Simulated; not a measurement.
**Be_Si in SiO2 (P3_121), charge 0**

Aim: the structure, spin and electronic states of Be_Si in SiO2 (P3_121) with charge 0. The model is a cell of 72 host atoms with 1 Si taken out and 1 Be put in.

Method: plane-wave PAW DFT, r2SCAN; relaxation and single points of a defect supercell.

### 1. The structure

The cell holds 72 atoms: 23 Si, 48 O and 1 Be. Its edges and angles: a = 9.842 Å, b = 9.842 Å, c = 10.833 Å, α = 90.0°, β = 90.0°, γ = 120.0°. It derives from SiO2 (space group P3_121). Nearest the centre at fractional (0.266, 0.266, 0.500): Be10 at 0.00 Å, O9 at 1.61 Å, O14 at 1.61 Å, O16 at 1.62 Å, O4 at 1.62 Å, Si30 at 3.06 Å, Si38 at 3.06 Å, Si12 at 3.06 Å.

Known beforehand: the electronic dielectric constant, (2.49, 2.49, 2.52), and the static one, (4.64, 4.64, 4.86), computed on the host (DFPT, PBEsol, on the r2SCAN cell), and a cell off the functional's own equilibrium shifts the ionic part.

The cell's shortest repeat is 9.8 Å.

The run is spin-polarised, with the moment locked to 2 μB.

### 2. Relaxing the atoms, r2SCAN

Random displacements of about 0.05 Å break the site symmetry at the start, so that the relaxation can reach a distorted minimum if there is one. Forces are taken at one point at (¼, ¼, ¼). The moment is locked at 2 μB to get this spin state; other moments, where tried, are runs of their own.

The input, q0_M2.relax/input.yaml:

```yaml
crystal:
  lattice:
    - [9.84220413, 0.0, 0.0]
    - [-4.92110207, 8.52359881, 0.0]
    - [0.0, 0.0, 10.83306953]
  atoms:
    - { symbol: Si, position: [0.26551436, 0.26551436, 0.0] }
    - { symbol: Si, position: [0.0, 0.23448564, 0.33333333] }
    - { symbol: Si, position: [0.23448564, 0.0, 0.16666667] }
    - { symbol: O, position: [0.13451903, 0.2066065, 0.39229212] }
    - { symbol: O, position: [0.2933935, 0.42791253, 0.05895878] }
    - { symbol: O, position: [0.07208747, 0.36548097, 0.22562545] }
    - { symbol: O, position: [0.2066065, 0.13451903, 0.10770788] }
    - { symbol: O, position: [0.36548097, 0.07208747, 0.27437455] }
    - { symbol: O, position: [0.42791253, 0.2933935, 0.44104122] }
    - { symbol: Be, position: [0.26551436, 0.26551436, 0.5] }
    - { symbol: Si, position: [0.0, 0.23448564, 0.83333333] }
    - { symbol: Si, position: [0.23448564, 0.0, 0.66666667] }
    - { symbol: O, position: [0.13451903, 0.2066065, 0.89229212] }
    - { symbol: O, position: [0.2933935, 0.42791253, 0.55895878] }
    - { symbol: O, position: [0.07208747, 0.36548097, 0.72562545] }
    - { symbol: O, position: [0.2066065, 0.13451903, 0.60770788] }
    - { symbol: O, position: [0.36548097, 0.07208747, 0.77437455] }
    - { symbol: O, position: [0.42791253, 0.2933935, 0.94104122] }
    - { symbol: Si, position: [0.26551436, 0.76551436, 0.0] }
    - { symbol: Si, position: [0.0, 0.73448564, 0.33333333] }
    - { symbol: Si, position: [0.23448564, 0.5, 0.16666667] }
    - { symbol: O, position: [0.13451903, 0.7066065, 0.39229212] }
    - { symbol: O, position: [0.2933935, 0.92791253, 0.05895878] }
    - { symbol: O, position: [0.07208747, 0.86548097, 0.22562545] }
    - { symbol: O, position: [0.2066065, 0.63451903, 0.10770788] }
    - { symbol: O, position: [0.36548097, 0.57208747, 0.27437455] }
    - { symbol: O, position: [0.42791253, 0.7933935, 0.44104122] }
    - { symbol: Si, position: [0.26551436, 0.76551436, 0.5] }
    - { symbol: Si, position: [0.0, 0.73448564, 0.83333333] }
    - { symbol: Si, position: [0.23448564, 0.5, 0.66666667] }
    - { symbol: O, position: [0.13451903, 0.7066065, 0.89229212] }
    - { symbol: O, position: [0.2933935, 0.92791253, 0.55895878] }
    - { symbol: O, position: [0.07208747, 0.86548097, 0.72562545] }
    - { symbol: O, position: [0.2066065, 0.63451903, 0.60770788] }
    - { symbol: O, position: [0.36548097, 0.57208747, 0.77437455] }
    - { symbol: O, position: [0.42791253, 0.7933935, 0.94104122] }
    - { symbol: Si, position: [0.76551436, 0.26551436, 0.0] }
    - { symbol: Si, position: [0.5, 0.23448564, 0.33333333] }
    - { symbol: Si, position: [0.73448564, 0.0, 0.16666667] }
    - { symbol: O, position: [0.63451903, 0.2066065, 0.39229212] }
    - { symbol: O, position: [0.7933935, 0.42791253, 0.05895878] }
    - { symbol: O, position: [0.57208747, 0.36548097, 0.22562545] }
    - { symbol: O, position: [0.7066065, 0.13451903, 0.10770788] }
    - { symbol: O, position: [0.86548097, 0.07208747, 0.27437455] }
    - { symbol: O, position: [0.92791253, 0.2933935, 0.44104122] }
    - { symbol: Si, position: [0.76551436, 0.26551436, 0.5] }
    - { symbol: Si, position: [0.5, 0.23448564, 0.83333333] }
    - { symbol: Si, position: [0.73448564, 0.0, 0.66666667] }
    - { symbol: O, position: [0.63451903, 0.2066065, 0.89229212] }
    - { symbol: O, position: [0.7933935, 0.42791253, 0.55895878] }
    - { symbol: O, position: [0.57208747, 0.36548097, 0.72562545] }
    - { symbol: O, position: [0.7066065, 0.13451903, 0.60770788] }
    - { symbol: O, position: [0.86548097, 0.07208747, 0.77437455] }
    - { symbol: O, position: [0.92791253, 0.2933935, 0.94104122] }
    - { symbol: Si, position: [0.76551436, 0.76551436, 0.0] }
    - { symbol: Si, position: [0.5, 0.73448564, 0.33333333] }
    - { symbol: Si, position: [0.73448564, 0.5, 0.16666667] }
    - { symbol: O, position: [0.63451903, 0.7066065, 0.39229212] }
    - { symbol: O, position: [0.7933935, 0.92791253, 0.05895878] }
    - { symbol: O, position: [0.57208747, 0.86548097, 0.22562545] }
    - { symbol: O, position: [0.7066065, 0.63451903, 0.10770788] }
    - { symbol: O, position: [0.86548097, 0.57208747, 0.27437455] }
    - { symbol: O, position: [0.92791253, 0.7933935, 0.44104122] }
    - { symbol: Si, position: [0.76551436, 0.76551436, 0.5] }
    - { symbol: Si, position: [0.5, 0.73448564, 0.83333333] }
    - { symbol: Si, position: [0.73448564, 0.5, 0.66666667] }
    - { symbol: O, position: [0.63451903, 0.7066065, 0.89229212] }
    - { symbol: O, position: [0.7933935, 0.92791253, 0.55895878] }
    - { symbol: O, position: [0.57208747, 0.86548097, 0.72562545] }
    - { symbol: O, position: [0.7066065, 0.63451903, 0.60770788] }
    - { symbol: O, position: [0.86548097, 0.57208747, 0.77437455] }
    - { symbol: O, position: [0.92791253, 0.7933935, 0.94104122] }
  host:
    repeats: [2, 2, 2]
    atoms:
      - { symbol: Si, position: [0.53102872, 0.53102872, 0.0] }
      - { symbol: Si, position: [0.0, 0.46897128, 0.66666667] }
      # ... 7 more atoms of the perfect host
basis:
  ecutwfc: 500
  xc_grid: 2
hamiltonian:
  xc: r2scan
  pseudopotentials: { kind: paw, paw: { folder: soft_1 } }
kpoints:
  mp_grid: { grid: [1, 1, 1], shift: [0.25, 0.25, 0.25] }
magnetization:
  spin_polarized: true
  initial_magnetization: 2
  spin_locking: { lock_magnetization: hard }
scf:
  occupations: { method: fixed }
  max_iter: 100
output:
  forces: true
  charged_corrections:
    epsilon: [2.49, 2.49, 2.52]
    static_epsilon: [4.64, 4.64, 4.86]
    defect_position: [0.265514, 0.265514, 0.5]
relax:
  f_tol: 0.02
  max_steps: 80
  random_displacement: { amplitude: 0.05, seed: 5767 }
checkpoint:
  write: "../q0_M2.relax.run"
  compress: false
  write_wavefunctions: true
  write_every: 100000
```

Started as:

```console
> dft run input.yaml --threads 4 --pin off --max-ram 15073MiB --backend cpu --events-out ev --progress --plain --runs-dir out
```

Numbers of over 12 decimals in the logs are rounded to 6 here.

Output:

```text
[... repeated set-up lines and file paths are left out, and long positions are rounded to six places ...]
Warning: This run holds its total moment fixed (magnetization.spin_locking.lock_magnetization: hard) and mixes its density by anderson or broyden (scf.mixing.algorithm, typed or taken by auto). [...]
Engine: dft, aarch64-unknown-linux-gnu
Pseudopotentials: kind: paw
Pseudopotential: Si, paw, valence charge 4, recommended cutoff 500 eV (meta_gga), soft_1/Si.paw
Pseudopotential: O, paw, valence charge 6, recommended cutoff 500 eV (meta_gga), soft_1/O.paw
Pseudopotential: Be, paw, valence charge 2, recommended cutoff 500 eV (meta_gga), soft_1/Be.paw
Functional definition: r2SCAN
  parameter k0 = 0.174
  parameter k1 = 0.065
  parameter a1 = 4.9479
  exchange = r2scan_x(k0 = k0, k1 = k1, a1 = a1)
  correlation = r2scan_c
Crystal: 72 atoms, lattice volume = 908.797 Å³
Basis set: ecut = 500 eV, 23025 PW (Γ), exchange–correlation on 144×144×160 points (8 copies of the dense FFT grid, shifted against one another)
Bands: 264, of which v1, the nominal top of the filled ones, is band 191 counted from 1 (190 counted from 0)
Symmetry: 1 space group operations
k-points: 1
Non-local potential: Si, projectors of the file, l = 0: 2, l = 1: 2, l = 2: 1
Non-local potential: O, projectors of the file, l = 0: 2, l = 1: 2, l = 2: 1
Non-local potential: Be, projectors of the file, l = 0: 2, l = 1: 2, l = 2: 1
PAW form: soft (Blöchl's): semilocal exchange-correlation on the pseudo side does not see the compensation charge
PAW frozen core: Si, regenerated for the run's functional (the file was generated under x = pbe(κ = 0.804, μ = 0.219515), c = pbe(β = 0.066725))
PAW frozen core: O, regenerated for the run's functional (the file was generated under x = pbe(κ = 0.804, μ = 0.219515), c = pbe(β = 0.066725))
PAW frozen core: Be, regenerated for the run's functional (the file was generated under x = pbe(κ = 0.804, μ = 0.219515), c = pbe(β = 0.066725))
PAW one-centre angular grid: Si, 302 points (default); XC on 160 Gauss nodes
PAW one-centre angular grid: O, 302 points (default); XC on 160 Gauss nodes
PAW one-centre angular grid: Be, 302 points (default); XC on 224 Gauss nodes
Initial density: superposition of atomic densities (chi_scale 0.1, normalization cell, long waves kept (reshape's long-wave potential 0.10 eV rms))
Starting moments: Σ|m| = 2 μB on 72 of 72 sites
Initial wavefunctions: pseudopotential atomic-orbital guess
Functional: x = r2scan, c = r2scan; τ floored in thin density (d = 2e-4 eV/Å³)
SCF iter   1: F=—  HF=-42194.737204 eV  |F-HF|=—  |Δ(HF+E_count)|=         —  Δρ=6.59e-2 (↑6.53e-2 ↓6.59e-2)  dr2=1.39e2  dr2_τ=4.07e0  dr2_m=9.41e-1  M=2.000 μB ∫|m|=2.069 μB  β_m=1.20  ethr=3.10e-3  ⟨swp⟩=5.0  Hψ=1718  notcnv=0  defer=138
preconditioner: auto → Resta (q_TF=auto, 2.361 Å⁻¹)  ε∞=2.6  [insulator: Δε(μ)=0.019 eV  Ē_g=19.059 eV  n_scr=212 (ndim 8)  ℏωp=24.1 eV  f_vac=0.005  ε∞_Penn≈2.6]
spin=Collinear: Resta preconditioning applied to the charge; magnetization (m = ρ↑ − ρ↓) channel mixes plain (no charge-response kernel on spin).
SCF iter   2: F=—  HF=-42167.855065 eV  |F-HF|=—  |Δ(HF+E_count)|=    2.69e1  Δρ=3.26e-2 (↑3.19e-2 ↓3.26e-2)  dr2=3.48e1  dr2_τ=4.43e-1  dr2_m=2.23e-1  M=2.000 μB ∫|m|=2.230 μB  β_m=1.20  ethr=3.10e-3  ⟨swp⟩=3.0  Hψ=938  notcnv=0  defer=140  κ⁻¹=1.0e0(r=1)
SCF iter   3: F=—  HF=-42165.673200 eV  |F-HF|=—  |Δ(HF+E_count)|=    2.18e0  Δρ=1.77e-2 (↑1.70e-2 ↓1.77e-2)  dr2=5.55e0  dr2_τ=1.11e-1  dr2_m=1.94e-1  M=2.000 μB ∫|m|=2.260 μB  β_m=1.20  ethr=3.10e-3  ⟨swp⟩=3.0  Hψ=781  notcnv=0  defer=140  κ⁻¹=1.0e-1(r=2)
SCF iter   4: F=—  HF=-42166.453505 eV  |F-HF|=—  |Δ(HF+E_count)|=   7.80e-1  Δρ=1.28e-2 (↑1.15e-2 ↓1.28e-2)  dr2=2.71e0  dr2_τ=5.54e-2  dr2_m=5.32e-2  M=2.000 μB ∫|m|=2.266 μB  β_m=1.20  ethr=1.45e-3  ⟨swp⟩=2.0  Hψ=693  notcnv=0  defer=141  κ⁻¹=1.7e-2(r=3)
SCF iter   5: F=—  HF=-42166.606705 eV  |F-HF|=—  |Δ(HF+E_count)|=   1.53e-1  Δρ=8.81e-3 (↑7.43e-3 ↓8.81e-3)  dr2=1.01e0  dr2_τ=3.45e-2  dr2_m=8.37e-2  M=2.000 μB ∫|m|=2.250 μB  β_m=1.20  ethr=7.10e-4  ⟨swp⟩=2.5  Hψ=720  notcnv=0  defer=142  κ⁻¹=1.7e-2(r=4)
SCF iter   6: F=—  HF=-42166.851246 eV  |F-HF|=—  |Δ(HF+E_count)|=   2.45e-1  Δρ=9.61e-3 (↑3.53e-3 ↓9.61e-3)  dr2=1.29e0  dr2_τ=2.42e-2  dr2_m=1.54e-1  M=2.000 μB ∫|m|=2.266 μB  β_m=1.20  ethr=2.65e-4  ⟨swp⟩=2.0  Hψ=691  notcnv=0  defer=142  κ⁻¹=3.7e-3(r=5)
SCF iter   7: F=—  HF=-42166.827132 eV  |F-HF|=—  |Δ(HF+E_count)|=   2.41e-2  Δρ=3.85e-3 (↑2.54e-3 ↓3.85e-3)  dr2=2.00e-1  dr2_τ=6.46e-3  dr2_m=2.56e-2  M=2.000 μB ∫|m|=2.245 μB  β_m=1.20  ethr=2.65e-4  ⟨swp⟩=2.0  Hψ=687  notcnv=0  defer=142  κ⁻¹=3.2e-3(r=6)
SCF iter   8: F=—  HF=-42166.876412 eV  |F-HF|=—  |Δ(HF+E_count)|=   4.93e-2  Δρ=5.03e-3 (↑1.25e-3 ↓5.03e-3)  dr2=3.43e-1  dr2_τ=6.73e-3  dr2_m=5.21e-2  M=2.000 μB ∫|m|=2.251 μB  β_m=1.20  ethr=5.24e-5  ⟨swp⟩=2.5  Hψ=848  notcnv=0  defer=142  κ⁻¹=5.4e-4(r=7)
SCF iter   9: F=—  HF=-42166.874666 eV  |F-HF|=—  |Δ(HF+E_count)|=   1.75e-3  Δρ=2.10e-3 (↑7.76e-4 ↓2.10e-3)  dr2=5.50e-2  dr2_τ=1.18e-3  dr2_m=7.89e-3  M=2.000 μB ∫|m|=2.249 μB  β_m=1.20  ethr=5.24e-5  ⟨swp⟩=2.0  Hψ=689  notcnv=0  defer=142  κ⁻¹=2.3e-4(r=8)
[...]
relax step   5: F+E_penalty+E_count = -42169.88433044 eV  Δ(F+E_penalty+E_count) = -6.009e-2 eV  max|allowed force component| = 1.132e-1 eV/Å  Δτ_max = 0.0860 Å  (12 SCF iters, dr2 threshold 3.70e-5 eV, accepted)
relax step   6: F+E_penalty+E_count = -42169.89092016 eV  Δ(F+E_penalty+E_count) = -6.590e-3 eV  max|allowed force component| = 4.227e-2 eV/Å  Δτ_max = 0.0233 Å  (13 SCF iters, dr2 threshold 8.01e-7 eV, accepted)
relax step   7: F+E_penalty+E_count = -42169.89199601 eV  Δ(F+E_penalty+E_count) = -1.076e-3 eV  max|allowed force component| = 2.646e-2 eV/Å  Δτ_max = 0.0067 Å  (11 SCF iters, accepted)
relax step   8: F+E_penalty+E_count = -42169.89248726 eV  Δ(F+E_penalty+E_count) = -4.913e-4 eV  max|allowed force component| = 2.028e-2 eV/Å  Δτ_max = 0.0182 Å  (14 SCF iters, accepted)
[...]
relax step   9: F+E_penalty+E_count = -42169.89342822 eV  Δ(F+E_penalty+E_count) = -9.410e-4 eV  max|allowed force component| = 1.012e-2 eV/Å  Δτ_max = 0.0141 Å  (14 SCF iters, accepted)
NSCF: frozen V_eff on 1 k-points
the band table was solved once a step of the walk had ended and its energy, with any forces and stress, was formed, with the checks that follow a solve (2886 applications of the Hamiltonian). They found nothing against the state; [...]
iter 1 solved again at ethr=1.26e-12 eV; its pass at ethr=3.10e-3 eV (dr2=4.82e-9 eV) is discarded
SCF iter   1: F=—  HF=-42169.893428 eV  |F-HF|=—  |Δ(HF+E_count)|=         —  Δρ=5.64e-7 (↑3.71e-7 ↓5.64e-7)  dr2=4.84e-9  dr2_τ=1.05e-10  dr2_m=5.31e-10  M=2.000 μB ∫|m|=2.250 μB  β_m=1.20  ethr=1.26e-12  ⟨swp⟩=2.0  Hψ=1840  notcnv=0
SCF iter   2: F=-42169.893428 eV  HF=-42169.893428 eV  |F-HF|=5.09e-10  |Δ(HF+E_count)|=  9.53e-10  Δρ=3.08e-7 (↑2.64e-7 ↓3.08e-7)  dr2=2.44e-9  dr2_τ=2.28e-11  dr2_m=3.53e-11  M=2.000 μB ∫|m|=2.250 μB  ethr=1.26e-12  ⟨swp⟩=2.5  Hψ=908  notcnv=0
SCF 10 converged in 2 iterations: F = -42169.893428 eV  dr2 = 2.44e-9
NSCF: frozen V_eff on 1 k-points
the band table was solved once a step of the walk had ended and its energy, with any forces and stress, was formed, with the checks that follow a solve (1852 applications of the Hamiltonian). They found nothing against the state; [...]
SCF converged after 2 iterations
Stability not checked: this state was not tested for a lower state beside it, because the mixer in use, unlike msr1, does not test its closes by its own steps (another_mixer; see scf.mixing.algorithm and scf.lower_state_search)
Magnetization: 2.0000 μB (192.0000 up, 190.0000 down)
Absolute magnetization: 2.2498 μB (∫|ρ↑−ρ↓|, with the PAW one-centre terms)
Spin contamination: 0.0122 ħ² per cell (⟨S²⟩ above its minimum at these occupations)
Per-site moments (μB) at R_I (Å): [(-7.1159411494945715e-6, 0.664859), (-0.00105689, 0.664375), (-6.973204753201413e-5, 0.664923), [... 69 left out ...]
Free energy (F): -42169.893428 eV
Harris-Foulkes:  -42169.893428 eV  (|F-HF|=5.09e-10)
Internal energy: -42169.893428 eV  (E = F + TS)
E sigma→0 (E₀):  -42169.893428 eV
Fermi energy:    2.212808 (↑ 1.851383, ↓ 2.212808) eV
--- Per-component energies (eV) ---
  E_band       = -1978.272162
  E_kinetic    = 9364.557420
  E_local      = -23429.500902  (includes V_loc(G=0)·N_el)
  E_nonlocal   = 2976.245918
  E_hartree    = 8587.796498
  E_xc         = -4683.275502
  E_vxc        = -6187.330491  (∫ρ·V_xc dr)
  E_paw        = -19943.501829  (= ΣΔE_a)
  E_vpaw       = -2265.870689  (= ΣTr[D̂ρ^β])
  E_aug_tail   = 0.013646  (compensation charges beyond the density's cutoff)
  E_vtau       = 388.019916  (kinetic-family band-sum trace: ∫τ·v_τ [+ j·A + Jᵃ·Aᵃ] dr)
  E_ewald      = -15038.925515
  E_core_change = -3.303162  (= ΣΔE_core)
  E_smearing   = -0.000000  (= −TS)
  E_closure    = -0.000000  (closes the sum)
  Σ components = -42169.893428   (vs F -42169.893428, Δ=0.00e0)
--- Forces (eV/Å), atoms counted from 1 ---
  atom   1  Si     0.00149876    -0.00026416     0.00086251
  atom   2  Si     0.00276250    -0.00053041     0.00572565
  [... 1 atom left out ...]
  atom   4  O     -0.00516662     0.00142244    -0.00857979
  [... 4 atoms left out ...]
  atom   9  O     -0.00370216    -0.00031946     0.00147667
  atom  10  Be     0.00142134    -0.00261980    -0.00234713
  [... 1 atom left out ...]
  atom  12  Si     0.00248002     0.00000596    -0.00129989
  [... 1 atom left out ...]
  atom  14  O      0.00795521    -0.00222792    -0.00042024
  [... 1 atom left out ...]
  atom  16  O      0.00402484    -0.00135885     0.00302920
  [... 13 atoms left out ...]
  atom  30  Si    -0.00416514     0.00349070     0.01012212
  [... 1 atom left out ...]
  atom  32  O      0.00320400    -0.00604822     0.00091097
  [... 5 atoms left out ...]
  atom  38  Si     0.00249089     0.00335510    -0.00246612
  [... 34 atoms left out ...]
  max |Σ_I F_I| component: 1.45e-3 eV/Å
--- Band table (eV) ---
  k-point 0 ↑: bands = ["-18.3387", "-18.2069", "-18.1707", "-18.1216", [... 256 left out ...] "14.8367", "14.9183", "14.9643", "15.0105"]
  k-point 0 ↓: bands = ["-18.3258", "-18.1858", "-18.1602", "-18.1044", [... 256 left out ...] "14.8494", "14.9294", "14.9800", "15.0244"]
--- Relaxed structure (9 steps of the walk, 9 accepted, 0 SCFs on fresh bases) ---
  F+E_penalty+E_count = -42169.89342822 eV   max|allowed force component| = 1.012e-2 eV/Å
  atoms:
    - { symbol: Si, position: [0.265431, 0.265523, -0.000241] }
    - { symbol: Si, position: [0.000673, 0.234795, 0.333010] }
    [... 1 atom left out ...]
    - { symbol: O, position: [0.135439, 0.209863, 0.394868] }
    [... 4 atoms left out ...]
    - { symbol: O, position: [0.419526, 0.298770, 0.428304] }
    - { symbol: Be, position: [0.262006, 0.262510, 0.499621] }
    [... 1 atom left out ...]
    - { symbol: Si, position: [0.234870, 0.001391, 0.666557] }
    [... 1 atom left out ...]
    - { symbol: O, position: [0.297706, 0.419468, 0.571336] }
    [... 1 atom left out ...]
    - { symbol: O, position: [0.209965, 0.136070, 0.604440] }
    [... 13 atoms left out ...]
    - { symbol: Si, position: [0.232518, 0.496001, 0.671147] }
    [... 1 atom left out ...]
    - { symbol: O, position: [0.291395, 0.922265, 0.562235] }
    [... 5 atoms left out ...]
    - { symbol: Si, position: [0.495391, 0.232723, 0.328519] }
    [... 34 atoms left out ...]
```

The job ended after 8.3 min (4 threads of Arm Neoverse V1, shared host; peak memory 3.6 GiB; 33 min of CPU time).

Step by step:

```tsv
step	energy less that of the first step (eV)	largest force component (eV/Å)
1	0.0000	4.5836
2	-1.7991	2.8393
3	-2.9404	0.4733
4	-2.9422	0.7695
5	-3.0023	0.1132
6	-3.0089	0.0423
7	-3.0100	0.0265
8	-3.0104	0.0203
9	-3.0114	0.0101
```

The atoms that moved most (Å, from the sites as typed, ahead of the random displacement, the mean shift of all atoms taken out):

```tsv
atom	dx	dy	dz	length
O9	-0.105	0.047	-0.136	0.178
O14	0.088	-0.070	0.136	0.177
O40	-0.092	0.007	0.074	0.118
O34	0.051	-0.073	-0.073	0.115
O42	0.031	-0.045	-0.072	0.091
O35	-0.052	0.008	0.071	0.088
O45	-0.049	-0.013	-0.039	0.064
Si38	-0.033	-0.013	-0.050	0.061
```

The largest force component ends at 0.0101 eV/Å, within the tolerance of 0.02 eV/Å. The energy fell by 3.01 eV, counted from the randomly displaced start.

Neighbours of Be10 at the end:

```tsv
atom	distance (Å)
O4	1.569
O16	1.569
O14	1.603
O9	1.605
Si2	3.041
Si12	3.043
Si38	3.078
Si30	3.080
```

(Continued in part 2 of 2.)

[Logs are printed without paths, hosts, clocks, repeated set-up lines and the standing remarks that a program may print on its own settings, such as how far it seeks lower states.]

[Hosts, paths, dates, database ids (printed as entryN), source tags and the programs' standing remarks are cut or masked in the printed files.]

[A defect's name tells the site on which it was built; relaxed atoms can leave that site.]

[For some hosts the program warned that the k-mesh of the response run may be too coarse for force constants and the static dielectric constant; such warnings are not shown here.]
